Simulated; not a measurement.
# MnSe in F-43m, not its usual structure: exchange against strain, a fit and a prediction

How does one exchange coupling of MnSe in F-43m, not its usual structure follow strain? One row of the series is withheld as a test of the fit.

Calculated with an electronic-structure code; PBEsol with U = 4 eV on Mn d; plane-wave spin-polarised DFT, collinear, PAW, exchange couplings from one run's states; PAW set soft_1.

The database entry behind the starting cell is an old determination (1938), so it need not match the best structure at ambient conditions.

## 1. The starting structure

Symmetry: F-43m, No. 216, cubic system. Conventional cell: a = 5.820 Å, b = 5.820 Å, c = 5.820 Å, α = 90.00°, β = 90.00°, γ = 90.00°. Nearest to Mn lie 4 Se at 2.52 Å. Nearest to Se lie 4 Mn at 2.52 Å. Farther neighbours and most contacts between anions are not listed.

## 2. The reference run

Input file input.yaml:

```yaml
crystal:
  lattice:
    - [0.0, 2.91, 2.91]
    - [5.82, 0.0, 5.82]
    - [5.82, 2.91, 2.91]
  atoms:
    - { symbol: Mn, position: [0.0, 0.0, 0.0], spin: 4.3 }
    - { symbol: Mn, position: [0.0, 0.5, 0.0], spin: -4.3 }
    - { symbol: Se, position: [0.25, 0.0, 0.25] }
    - { symbol: Se, position: [0.25, 0.5, 0.25] }
magnetization:
  spin_polarized: true
kpoints:
  mp_grid: { grid: [8, 4, 8] }
  band_path:
    path:
      - [0.0, 0.0, 0.0]
      - [0.5, 0.5, 0.5]
      - [0.5, 0.0, 0.5]
      - [0.0, 0.0, 0.0]
      - [0.0, 0.5, 0.5]
      - [0.5, 1.0, 1.0]
      - [0.5, 0.5, 1.0]
    npoints: 11
hamiltonian:
  xc: pbesol
  hubbard:
    sites: [{ species: Mn, l: d, u_eff: 4.0, starting_ns: occupation_matrices }]
    projectors: ortho-atomic
  pseudopotentials: { kind: paw, paw: { folder: soft_1 }, xc_functional: pbe }
scf:
  occupations: { method: fermi_dirac, width: 0.05 }
  lower_state_search: "off"
output:
  write_bands: true
  eigenstates:
    nscf_kmesh: { grid: [8, 4, 8] }
    top_band: c62
    exchange_couplings: { magnetic: [{ species: Mn }] }
checkpoint:
  read: ground.run
```

Run with:

```
$ dft run input.yaml --threads 4 --pin off --max-ram 8192MiB --backend cpu --events-out ev --progress --plain --runs-dir out
```

Numbers of over 12 decimals in the logs are rounded to 6 here.

The log of the run:

```text
[...]
k-point 0 ↑: bands = [... 27 lower, 4.9199, 6.3717, 6.6697, 6.6697, 8.8926, 9.8647, 9.9927, 10.4438, ... 8 higher]
  k-point 1 ↑: bands = [... 27 lower, 5.0274, 5.9109, 6.4304, 6.6321, 9.4889, 10.0625, 10.2002, 10.4391, ... 8 higher]
  k-point 2 ↑: bands = [... 27 lower, 5.2846, 5.2962, 6.2804, 6.5568, 10.0688, 10.2153, 10.4369, 10.6322, ... 8 higher]
  k-point 38 ↓: bands = [... 27 lower, 4.3060, 4.6748, 4.6748, 4.9198, 9.7780, 9.7780, 10.2217, 10.5031, ... 8 higher]
Occupation matrices written to <dir>
[key lines of the parts left out:]
SCF converged after 12 iterations
Magnetization: 0.0000 μB (31.0000 up, 31.0000 down)
Free energy (F): -18585.301152 eV
Fermi energy:    7.841901 eV
```

It took 3.5 min on 4 threads of Arm Neoverse V1, shared host; peak memory 2.1 GiB; 14 min of CPU time.

The state is antiferromagnetic, the couplings are taken by the formula for constrained moments, and E = −Σ J_ij e_i·e_j over ordered pairs of unit vectors. The series follows the Mn–Mn pairs at 4.12 Å that are the strongest in this run (other pairs at that distance have -4.21 to -4.21 meV and are not followed). The other runs scale the cell and the atoms with it by 1 + ε, without relaxing, and converge the same order anew.

## 3. The series

| strain ε (%) | J (meV) | mean-field temperature (K) | largest moment (μB) | cheapest rotation on the mesh | gap |
| --- | --- | --- | --- | --- | --- |
| -4 | -8.911 | 279 | 4.18 | negative | open |
| -2 | ? | ? | ? | ? | ? |
| -1 | -5.249 | 164 | 4.30 | negative | open |
| 0 | -4.369 | 137 | 4.34 | negative | open |
| +1 | -3.606 | 113 | 4.37 | negative | open |
| +2 | -2.953 | 92.3 | 4.41 | negative | open |
| +4 | -1.906 | 60.8 | 4.47 | negative | open |

The cheapest rotation is the lowest energy of a small turn of the moments; a negative one marks a state that is not the lowest by its couplings. Wanted: J at strain ε = -2 %.

## 4. The fit

J is a net of several terms, and no law is assured; as a first guess try a power of the distance, |J| ∝ d^(−n), a straight line of ln|J| against ln(1 + ε): ln|J| = a + b ln(1 + ε), with n = −b.

| x = ln(1 + ε) | y = ln\|J\| | x − x̄ | y − ȳ | fit |
| --- | --- | --- | --- | --- |
| -0.04082 | 2.187 | -0.0438 | 0.799 | 2.227 |
| -0.01005 | 1.658 | -0.0131 | 0.270 | 1.638 |
| 0 | 1.475 | -0.00302 | 0.0862 | 1.446 |
| 0.009950 | 1.283 | 0.00693 | -0.106 | 1.256 |
| 0.01980 | 1.083 | 0.0168 | -0.306 | 1.067 |
| 0.03922 | 0.6450 | 0.0362 | -0.743 | 0.6959 |

With x̄ = 0.003017 and ȳ = 1.388, least squares gives b = Σ(x − x̄)(y − ȳ)/Σ(x − x̄)² = -19.13 and a = ȳ − b x̄ = 1.446. At x = -0.02020 the line gives y = 1.833, so J = -6.25 meV.

## 5. What came out

```
J predicted by the fit                     : -6.25 meV
J of the withheld run                      : -6.32 meV
mean-field temperature of the withheld run : 198 K
largest moment of the withheld run         : 4.26 μB
its cheapest rotation and gap              : negative, open
```

The fit predicts -6.25 meV, and the withheld run gave -6.32 meV: a miss of 1.0 %. The line holds the rows used within 6 % of J. No exponent is read from so poor a fit. In 7 of the 7 runs the program gave no Tyablikov temperature (state not lowest). In every row the state is not the lowest by its own couplings, so another order may lie lower. Where the cheapest rotation is negative the state is not the lowest by its own couplings, or nearly so, and the mean-field temperature can be that of another order; the fit is made on J alone.

**Limits.** Leaving out the upper third of the empty bands moves the rigid couplings by up to 5.3 % in these runs, a measure of how firm the rows are. Computed site moments are counted inside spheres whose size follows the cell. Atoms were strained with the cell and not relaxed. Temperatures are mean-field values for classical spins, which lie above the model's own transition. Against total energies, these couplings put the other orders at 15 meV («antiferro q=(0,0,1/2) +−», self-consistent 18) and 66 meV («ferro +», self-consistent 77) a magnetic atom above «antiferro q=(0,1/2,1/2) +−» (free energies at a smearing of 0.05 eV; pairs out to 10.9 Å, the last 1 Å of which moves the sums by up to 0.010 meV; q in fractions of the reciprocal vectors of the smallest cell). The cell is a database entry; whether it is the phase that this substance takes at low temperature was not checked, so the results belong to this structure alone. The program's own search for lower states was off in the run that this rests on.

[Logs and program files are shortened in this print: banners, set-up blocks, solver, clock and traceback lines can be left out without a mark of their own.]

[Logs are printed without paths, hosts, clocks, repeated set-up lines and the standing remarks that a program may print on its own settings, such as how far it seeks lower states.]

[Hosts, paths, dates, database ids (printed as entryN), source tags and the programs' standing remarks are cut or masked in the printed files.]

[Where a cell is said to come from a database of computed structures, the database is the Materials Project.]
